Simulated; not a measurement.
# Al_Ti (0) in a 54-atom cell of K2TiF6 (P-3m1), part 2 of 2

One charge state (0) of a substitutional impurity in K2TiF6 (P-3m1), run in a cell of 54 host atoms with 1 Ti taken out and 1 Al put in.

Plane-wave PAW DFT, PBEsol; relaxation and single points of a defect supercell.

So far: Set-up; Relaxation, PBEsol.

## (3) Levels and charges at this geometry

Level of this step: plane-wave PAW DFT, PBEsol; single point of a neutral defect supercell on the structure relaxed with PBEsol.

Defect states can disperse in a cell of this size, so the energy is taken again at a 2×2×2 shifted mesh, on the relaxed structure. This run also reports how far each state near the gap is spread, and the spin density at the nuclei.

The sampling is now a 2×2×2 shifted mesh.

q0_M1.point/input.yaml reads:

```yaml
crystal:
  checkpoint: "../q0_M1.relax_smeared.run"
  host: checkpoint
basis:
  ecutwfc: 420
  xc_grid: 2
hamiltonian:
  xc: pbesol
kpoints:
  mp_grid: { grid: [2, 2, 2], shift: [0.5, 0.5, 0.5] }
magnetization:
  spin_polarized: true
  initial_magnetization: 1
  spin_locking: { lock_magnetization: hard }
scf:
  occupations: { method: fermi_dirac, width: 0.01 }
  max_iter: 80
output:
  forces: true
  eigenvalues: true
  charged_corrections:
    epsilon: [2.35, 2.35, 2.3]
    static_epsilon: [9.46, 9.46, 10.69]
    defect_position: [0.333333, 0.666667, 0.5]
  eigenstates: { localisation: true }
  populations: true
  efg: {}
  band_densities: [{ bands: [v1, v1] }, { bands: [c1, c1] }]
  write_density: true
  write_potential: true
  volumetric_format: npy
checkpoint:
  read: "../q0_M1.relax_smeared.run"
  write: "../q0_M1.point.run"
  compress: false
  write_wavefunctions: false
  write_every: 100000
```

Run with:

```sh
$ dft run input.yaml --threads 4 --pin off --max-ram 7536MiB --backend cpu --events-out ev --progress --plain --runs-dir out
```

Numbers of over 12 decimals in the logs are rounded to 6 here.

Output:

```text
[...]
crystal.checkpoint: the structure is that of <dir>, a `relax` run, at its step 5: its result, under pbesol at a charge of 0 e; 54 atoms read, 0 with a starting moment; crystal.structure_sha256 for this input is
[...]
Crystal: 54 atoms, lattice volume = 785.695 Å³
Basis set: ecut = 420 eV, 15427 PW (Γ), exchange–correlation on 144×144×128 points (8 copies of the dense FFT grid, shifted against one another)
Bands: 266, of which v1, the nominal top of the filled ones, is band 212 counted from 1 (211 counted from 0)
Symmetry: 1 space group operations
[...]
k-points: 4 of 8 (time reversal used)
[...]
Starting moments: Σ|m| = 1 μB on 54 of 54 sites; this step starts from the density that it was given
[...]
SCF iter  24: F=-59974.583732 eV  HF=-59974.583732 eV  |F-HF|=1.34e-9  |Δ(HF+E_count)|=  1.96e-10  Δρ=1.57e-7 (↑8.26e-8 ↓1.57e-7)  dr2=1.74e-9  dr2_m=4.02e-11  M=1.000 μB ∫|m|=1.073 μB  ethr=1.00e-12  ⟨swp⟩=5.0  Hψ=7755  notcnv=0
SCF 1 converged in 24 iterations: F = -59974.583732 eV  dr2 = 1.74e-9
[...]
SCF converged after 24 iterations
Stability checked in part: among states of this total moment the steps that led to this state did not find it unstable. No probe was made; neither looks for a lower state of another moment (fixed_total_moment; see scf.lower_state_search)
Magnetization: 1.0000 μB (212.0000 up, 211.0000 down)
Absolute magnetization: 1.0731 μB (∫|ρ↑−ρ↓|, with the PAW one-centre terms)
[...]
Per-site moments (μB) at R_I (Å): [(-0.000268653, 1.154950), (-0.000267009, 1.154978), (-0.00026699, 1.154684), [... 51 left out ...]
Free energy (F): -59974.583732 eV
[...]
Internal energy: -59974.570012 eV  (E = F + TS)
E sigma→0 (E₀):  -59974.576872 eV
Entropy (-TS):   -0.013721 eV (-0.254 meV/atom)
Fermi energy:    1.648856 (↑ 3.937430, ↓ 1.648856) eV
[...]
--- Forces (eV/Å), atoms counted from 1 ---
  atom   1  K     -0.00172069    -0.00430097    -0.00184842
  atom   2  K     -0.00100644     0.00017142    -0.00126750
  atom   3  K     -0.00158460     0.00112375    -0.00376655
  [... 7 atoms left out ...]
  atom  11  F     -0.00667274    -0.00491762     0.00676490
  [... 2 atoms left out ...]
  atom  14  F      0.00697621    -0.00337407     0.00775447
  [... 1 atom left out ...]
  atom  16  F     -0.00050254     0.00531013     0.00180516
  [... 14 atoms left out ...]
  atom  31  K      0.00009428    -0.00149623     0.00571858
  [... 1 atom left out ...]
  atom  33  K      0.00030695     0.00573635     0.00247221
  [... 1 atom left out ...]
  atom  35  Al    -0.00038986    -0.00012274     0.00564316
  [... 11 atoms left out ...]
  atom  47  F      0.00230549    -0.00527128    -0.00048220
  [... 1 atom left out ...]
  atom  49  F      0.00722152     0.00405435    -0.00712182
  [... 3 atoms left out ...]
  atom  53  F     -0.00650556     0.00387589    -0.00641954
  [... 1 atom left out ...]
  max |Σ_I F_I| component: 1.36e-7 eV/Å
--- PAW observables at the nuclei: V_zz in 10²¹ V/m², potentials from the cell's mean, atoms counted from 1 ---
  [... 4 lines on atoms farther from the defect left out ...]
  atom   3  K  V_zz =    -0.243593   η = 0.5596   by run symmetry: allowed
            electrostatic potential = -2064.598541 V   contact ρ = 34664.634427 e/Å³   contact ρ_s (e/Å³): all electrons -0.013434, valence -0.013397
  [... 14 lines on atoms farther from the defect left out ...]
  atom  11  F  V_zz =    -3.918323   η = 0.0908   by run symmetry: allowed
[...]
atom  14  F  V_zz =    -4.098386   η = 0.0585   by run symmetry: allowed
[...]
atom  16  F  V_zz =    -3.520196   η = 0.2342   by run symmetry: allowed
[...]
atom  31  K  V_zz =    -0.203924   η = 0.8953   by run symmetry: allowed
[...]
atom  33  K  V_zz =    -0.186929   η = 0.9658   by run symmetry: allowed
[...]
atom  35  Al V_zz =    +0.293948   η = 0.0712   by run symmetry: allowed
[...]
atom  47  F  V_zz =    -3.506025   η = 0.2199   by run symmetry: allowed
[...]
atom  49  F  V_zz =    -3.898356   η = 0.0835   by run symmetry: allowed
[...]
atom  53  F  V_zz =    -4.075937   η = 0.0548   by run symmetry: allowed
[...]
--- Band table (eV; the first three rows and the last of 8) ---
[...]
[... further k-points left out ...]
--- Löwdin populations: 54 sites ---
  site symbol       q [e]    m [muB]
     0      K      8.1629    -0.0006
     1      K      8.1630    -0.0006
     2      K      8.1628    -0.0006
  [... 7 atoms left out ...]
    10      F      7.4914     0.1620
  [... 2 atoms left out ...]
    13      F      7.4907     0.1631
  [... 1 atom left out ...]
    15      F      7.4937     0.1589
  [... 14 atoms left out ...]
    30      K      8.1628    -0.0006
  [... 1 atom left out ...]
    32      K      8.1630    -0.0006
  [... 1 atom left out ...]
    34     Al      1.6300    -0.0173
  [... 11 atoms left out ...]
    46      F      7.4930     0.1598
  [... 1 atom left out ...]
    48      F      7.4913     0.1622
  [... 3 atoms left out ...]
    52      F      7.4907     0.1631
  [... 1 atom left out ...]
  spilling = 0.003127 (of n_electrons = 423.000000)
--- Band densities, each state counted as filled ---
  window                                       electrons  max residual (eV)  cut levels
  bands: [v1, v1]                    1.000000 + 1.000000             1.4e-8           0
  bands: [c1, c1]                    1.000000 + 1.000000             2.5e-5           0
```

It took 4.9 min on 4 threads of Arm Neoverse V1, shared host; peak memory 4.2 GiB; 19 min of CPU time.

Reading the cycles: dr2 is the Hartree energy of the density residual (eV), the measure of convergence; HF is the Harris–Foulkes estimate of the energy, which meets the free energy F at convergence.

Under PBEsol at a 2×2×2 shifted mesh the largest force component on this structure is 0.01 eV/Å.

States next to the filling edge at the first k-point, on the run's own zero (eigenstates.tsv). The participation number counts the atoms that a state is spread over, of 54; bands count from 0.

| spin | band | energy (eV) | occupation | participation | largest share on | share |
| --- | --- | --- | --- | --- | --- | --- |
| down | 206 | 1.411 | 1.00 | 21.9 | F38 | 0.07 |
| down | 207 | 1.413 | 1.00 | 23.1 | F43 | 0.08 |
| down | 208 | 1.428 | 1.00 | 21.1 | F24 | 0.07 |
| down | 209 | 1.536 | 1.00 | 7.7 | F53 | 0.15 |
| down | 210 | 1.647 | 0.53 | 6.2 | F47 | 0.24 |
| down | 211 | 1.654 | 0.38 | 6.4 | F14 | 0.20 |
| down | 212 | 6.462 | 0.00 | 4.3 | Ti36 | 0.34 |
| down | 213 | 6.469 | 0.00 | 7.5 | Ti36 | 0.21 |
| down | 214 | 6.476 | 0.00 | 4.0 | Ti34 | 0.35 |
| down | 215 | 6.477 | 0.00 | 5.2 | Ti8 | 0.37 |
| down | 216 | 6.483 | 0.00 | 6.6 | Ti8 | 0.29 |
| up | 206 | 1.347 | 1.00 | 24.8 | F48 | 0.06 |
| up | 207 | 1.349 | 1.00 | 28.3 | F49 | 0.06 |
| up | 208 | 1.377 | 1.00 | 25.9 | F49 | 0.06 |
| up | 209 | 1.403 | 1.00 | 23.4 | F21 | 0.07 |
| up | 210 | 1.405 | 1.00 | 24.1 | F22 | 0.07 |
| up | 211 | 1.425 | 1.00 | 19.5 | F27 | 0.07 |
| up | 212 | 6.462 | 0.00 | 4.2 | Ti36 | 0.34 |
| up | 213 | 6.468 | 0.00 | 7.5 | Ti36 | 0.21 |
| up | 214 | 6.475 | 0.00 | 4.1 | Ti34 | 0.35 |
| up | 215 | 6.477 | 0.00 | 5.2 | Ti8 | 0.37 |
| up | 216 | 6.483 | 0.00 | 6.6 | Ti8 | 0.29 |

Löwdin populations of the atoms near the centre, and their excess over far atoms of the same element, which can also hold differences between inequivalent host sites (the log counts sites from 0):

| atom | distance from the centre (Å) | electrons | excess |
| --- | --- | --- | --- |
| Al35 | 0.01 | 1.630 | - |
| F47 | 1.80 | 7.493 | -0.001 |
| F53 | 1.80 | 7.491 | -0.004 |
| F49 | 1.80 | 7.491 | -0.003 |
| F11 | 1.81 | 7.491 | -0.003 |
| F14 | 1.81 | 7.491 | -0.004 |
| F16 | 1.81 | 7.494 | -0.001 |
| K31 | 3.54 | 8.163 | -0.010 |

The largest moments in the atoms' spheres: F14 0.14, F53 0.14, F49 0.14, F11 0.14, F47 0.14, F16 0.14 μB.

Isotropic hyperfine couplings from the contact spin densities (Fermi contact term with core polarisation, no dipolar part), the largest:

| atom | isotope | distance from the centre (Å) | contact spin density (e/Å³) | A (MHz) |
| --- | --- | --- | --- | --- |
| Al35 | 27Al | 0.01 | -0.129 | -22.2 |
| F14 | 19F | 1.81 | 0.0211 | 13.2 |
| F53 | 19F | 1.80 | 0.0210 | 13.1 |
| F11 | 19F | 1.81 | 0.0208 | 12.9 |
| F49 | 19F | 1.80 | 0.0207 | 12.9 |
| F47 | 19F | 1.80 | 0.0200 | 12.5 |
| F16 | 19F | 1.81 | 0.0199 | 12.4 |
| F20 | 19F | 3.92 | -0.00189 | -1.2 |
| F43 | 19F | 3.90 | -0.00186 | -1.2 |
| F22 | 19F | 3.92 | -0.00178 | -1.1 |

Spin density in the ac plane at fractional y = 0.667, through the centre, with atoms of K and Ti and F and Al within 0.45 Å of it.

Values in e/Å³, 13 rows by 16 columns, each cell a mean:
```
0.00 0.00 0.00 0.00 0.00 0.00 0.00 0.00 0.00 0.00 0.00 0.00 0.00 0.00 0.00 0.00
0.00 0.00 0.00 0.00 0.00 0.00 0.00 0.00 0.00 0.00 0.00 0.00 0.00 0.00 0.00 0.00
0.00 0.00 0.00 0.00 0.00 0.00 0.00 0.00 0.00 0.00 0.00 0.00 0.00 0.00 0.00 0.00
0.00 0.00 0.00 0.01 0.00 0.00 0.00 0.00 0.00 0.00 0.00 0.00 0.00 0.00 0.00 0.00
0.00 0.00 0.06 0.18 0.01 0.00 0.00 0.00 0.00 0.00 0.00 0.00 0.00 0.00 0.00 0.00
0.00 0.01 0.15 0.07 0.00 0.00 0.00 0.00 0.00 0.00 0.00 0.00 0.00 0.00 0.00 0.00
0.00 0.00 0.01 0.00 0.00 0.00 0.00 0.01 0.02 0.00 0.00 0.00 0.00 0.00 0.00 0.00
0.00 0.00 0.00 0.00 0.00 0.00 0.00 0.13 0.16 0.01 0.00 0.00 0.00 0.00 0.00 0.00
0.00 0.00 0.00 0.00 0.00 0.00 0.01 0.14 0.03 0.00 0.00 0.00 0.00 0.00 0.00 0.00
0.00 0.00 0.00 0.00 0.00 0.00 0.00 0.00 0.00 0.00 0.00 0.00 0.00 0.00 0.00 0.00
0.00 0.00 0.00 0.00 0.00 0.00 0.00 0.00 0.00 0.00 0.00 0.00 0.00 0.00 0.00 0.00
0.00 0.00 0.00 0.00 0.00 0.00 0.00 0.00 0.00 0.00 0.00 0.00 0.00 0.00 0.00 0.00
0.00 0.00 0.00 0.00 0.00 0.00 0.00 0.00 0.00 0.00 0.00 0.00 0.00 0.00 0.00 0.00
```
Columns run along a (9.9 Å), rows up along c (9.3 Å). Atoms in or near the plane, at fractional coordinates: K at (0.00, 0.35), K at (0.67, 0.15), Ti at (0.33, 0.00), F at (0.48, 0.39), F at (0.18, 0.11), K at (0.00, 0.85), K at (0.66, 0.65), Al at (0.33, 0.50), F at (0.49, 0.89), F at (0.18, 0.61).

Electrostatic potential energy in the ac plane at fractional y = 0.667, through the centre, with atoms of K and Ti and F and Al within 0.45 Å of it. With pseudopotentials it is smooth inside the atoms' cores, unlike the true potential.

Ten even steps from '_' (-40 eV) to '@' (10 eV), each cell a mean:
```
%%%%@@@@@@@@##==..__..--####%%@@@@@@@@@@@@@@@@@@@@@@%%%%
==++%%@@@@@@%%**==::--**++....**@@@@@@@@@@@@@@@@@@%%##==
__..**%%@@@@@@%%######%%--____==@@@@@@@@@@@@@@@@@@##==__
____++%%@@@@@@@@@@@@@@@@**::::**@@@@@@@@@@@@@@@@@@##::__
__::**%%@@@@@@@@@@@@@@@@@@%%%%@@@@@@@@@@@@@@@@@@@@%%==..
++**%%@@@@@@@@@@@@@@@@@@@@@@@@@@@@%%##%%%%@@@@@@@@%%##**
%%@@@@@@@@@@@@@@@@@@@@@@@@@@@@@@##++----**%%@@@@@@@@@@%%
@@@@@@@@##++##@@@@@@@@@@@@@@@@%%**..____--##@@@@@@@@@@@@
@@@@@@##..__::%%@@%%@@@@@@@@@@%%++..____::##@@@@@@@@@@@@
@@@@@@**..__..**##**##%%@@@@@@%%##--..::++%%@@@@@@@@@@@@
@@@@@@@@++--++**++**++**%%@@@@@@%%##****%%@@@@@@@@@@@@@@
@@@@@@@@@@%%%%****%%##++##@@@@@@@@@@@@@@@@@@@@@@@@@@@@@@
%%%%@@@@@@@@%%****##**++####%%@@@@@@@@@@@@@@@@@@@@@@%%%%
--++##@@@@@@%%##**++****==..::**@@@@@@@@@@@@@@@@@@%%##==
__..++%%@@@@@@@@%%##%%##::____++@@@@@@@@@@@@@@@@@@%%==__
____==%%@@@@@@@@@@@@@@@@**::--##@@@@@@@@@@@@@@@@@@##--__
..::**%%@@@@@@@@@@@@@@@@@@%%@@@@@@@@@@@@@@@@@@@@@@%%++..
++**%%@@@@@@@@@@@@@@@@@@@@@@@@@@@@%%####%%@@@@@@@@@@%%**
%%@@@@@@@@@@@@@@@@@@@@@@@@@@@@@@%%++----++%%@@@@@@@@@@%%
@@@@@@@@**++%%@@@@@@@@@@@@@@@@%%**::____::**%%@@@@@@@@@@
@@@@@@**..__--%%%%%%%%@@@@@@@@%%**..____::**%%@@@@@@@@@@
@@@@@@++____::##**++**##%%@@@@@@##==..::==##@@@@@@@@@@@@
@@@@@@%%++==**++::..::==##@@@@@@%%%%####%%%%@@@@@@@@@@@@
@@@@@@@@@@@@##--..____::**%%@@@@@@@@@@@@@@@@@@@@@@@@@@@@
```
Columns run along a (9.9 Å; values clipped at the 3rd and 97th percentile), rows up along c (9.3 Å). Atoms in or near the plane, at fractional coordinates: K at (0.00, 0.35), K at (0.67, 0.15), Ti at (0.33, 0.00), F at (0.48, 0.39), F at (0.18, 0.11), K at (0.00, 0.85), K at (0.66, 0.65), Al at (0.33, 0.50), F at (0.49, 0.89), F at (0.18, 0.61).

Valence density in the ac plane at fractional y = 0.667, through the centre, with atoms of K and Ti and F and Al within 0.45 Å of it. It is the smooth field of the valence electrons, not physical close to the nuclei.

Ten steps, logarithmic in the rise over the least value, from '_' (0 e/Å³) to '@' (11 e/Å³), each cell a mean:
```
::....____..::++%%@@%%**======--..__________________..::
++==--..____..--++****==**%%%%**--________________..==++
####==::____....::::::==##@@@@##--..____________..--**##
####++::______....__..--++%%%%++::______________..--**##
##**==..______________..--====--..________________--++##
++==::..__________________........::----::________..--==
........::::..________________..--++****==::________....
____..--++**++::..____________::==######**--..__________
____::++%%@@##==::........____::++######**==..__________
____::++@@@@%%++::....::....__..--**##**++--____________
____..==**##**==::..........____..--====--..____________
______..------::..____..::::....__......________________
::::..__..........__..::==++==--..__________________..::
**++--..____........::==**%%%%++::________________..--++
####++::____........::==##@@@@**--________________--++##
####++::______....__..--**%%##++::______________..--**##
##**==::______________..--====::..________________::++##
++==::..__________________....__..::----::..______..--==
........::::..________________..--++****++::__________..
____..--****==::..____________..==**####**==..__________
____::**@@@@##==::........____..==######**==..__________
____::**@@@@##==--==--::....__..--++##**++--..__________
____..==**##++++##%%##++::..____..--====::..____________
______..::----**%%@@@@**--::....____....________________
```
Columns run along a (9.9 Å), rows up along c (9.3 Å). Atoms in or near the plane, at fractional coordinates: K at (0.00, 0.35), K at (0.67, 0.15), Ti at (0.33, 0.00), F at (0.48, 0.39), F at (0.18, 0.11), K at (0.00, 0.85), K at (0.66, 0.65), Al at (0.33, 0.50), F at (0.49, 0.89), F at (0.18, 0.61).

## (4) Results

```yaml
charge: 0
total_moment: 1.00 μB, locked in the input
energy_gained_in_the_first_finished_relaxation_of_this_state_as_set_up: 0.82 eV, from the randomly displaced start
largest_displacement_from_the_ideal_sites: 0.07 Å
neighbours_of_al35: F 1.81, F 1.81, F 1.81, F 1.81, F 1.81, F 1.81 Å
move_of_al35_off_its_site: 0.01 Å
states_at_the_filling_edge: filled in part
largest_moment_in_an_atom_s_sphere: 0.14 μB on F14; 5 others come within a tenth of that
```

In words: At charge 0 the cell relaxes by 0.82 eV from its start (a figure that depends in part on that start) in its first finished relaxation; after the last one (PBEsol) atoms stand up to 0.07 Å from the ideal sites. place-levels (PBEsol) holds charge 0 at 1 μB, and puts (0/−1) at 0.81 eV above the valence top, with a gap of 5.01 eV. The energy fell by 0.819 eV from the randomly displaced start; against the sites as typed, F47 ends farthest off, by 0.07 Å. Under PBEsol at a 2×2×2 shifted mesh, some levels at the filling edge are filled in part, under a smearing of 0.01 eV. Fixed occupations did not converge here, and a width of 0.01 eV did. Limits: PBEsol makes the gap too small and tends to spread out bound carriers.

[Logs are printed without paths, hosts, clocks, repeated set-up lines and the standing remarks that a program may print on its own settings, such as how far it seeks lower states.]

[Hosts, paths, dates, database ids (printed as entryN), source tags and the programs' standing remarks are cut or masked in the printed files.]

[A defect's name tells the site on which it was built; relaxed atoms can leave that site.]

[For some hosts the program warned that the k-mesh of the response run may be too coarse for force constants and the static dielectric constant; such warnings are not shown here.]
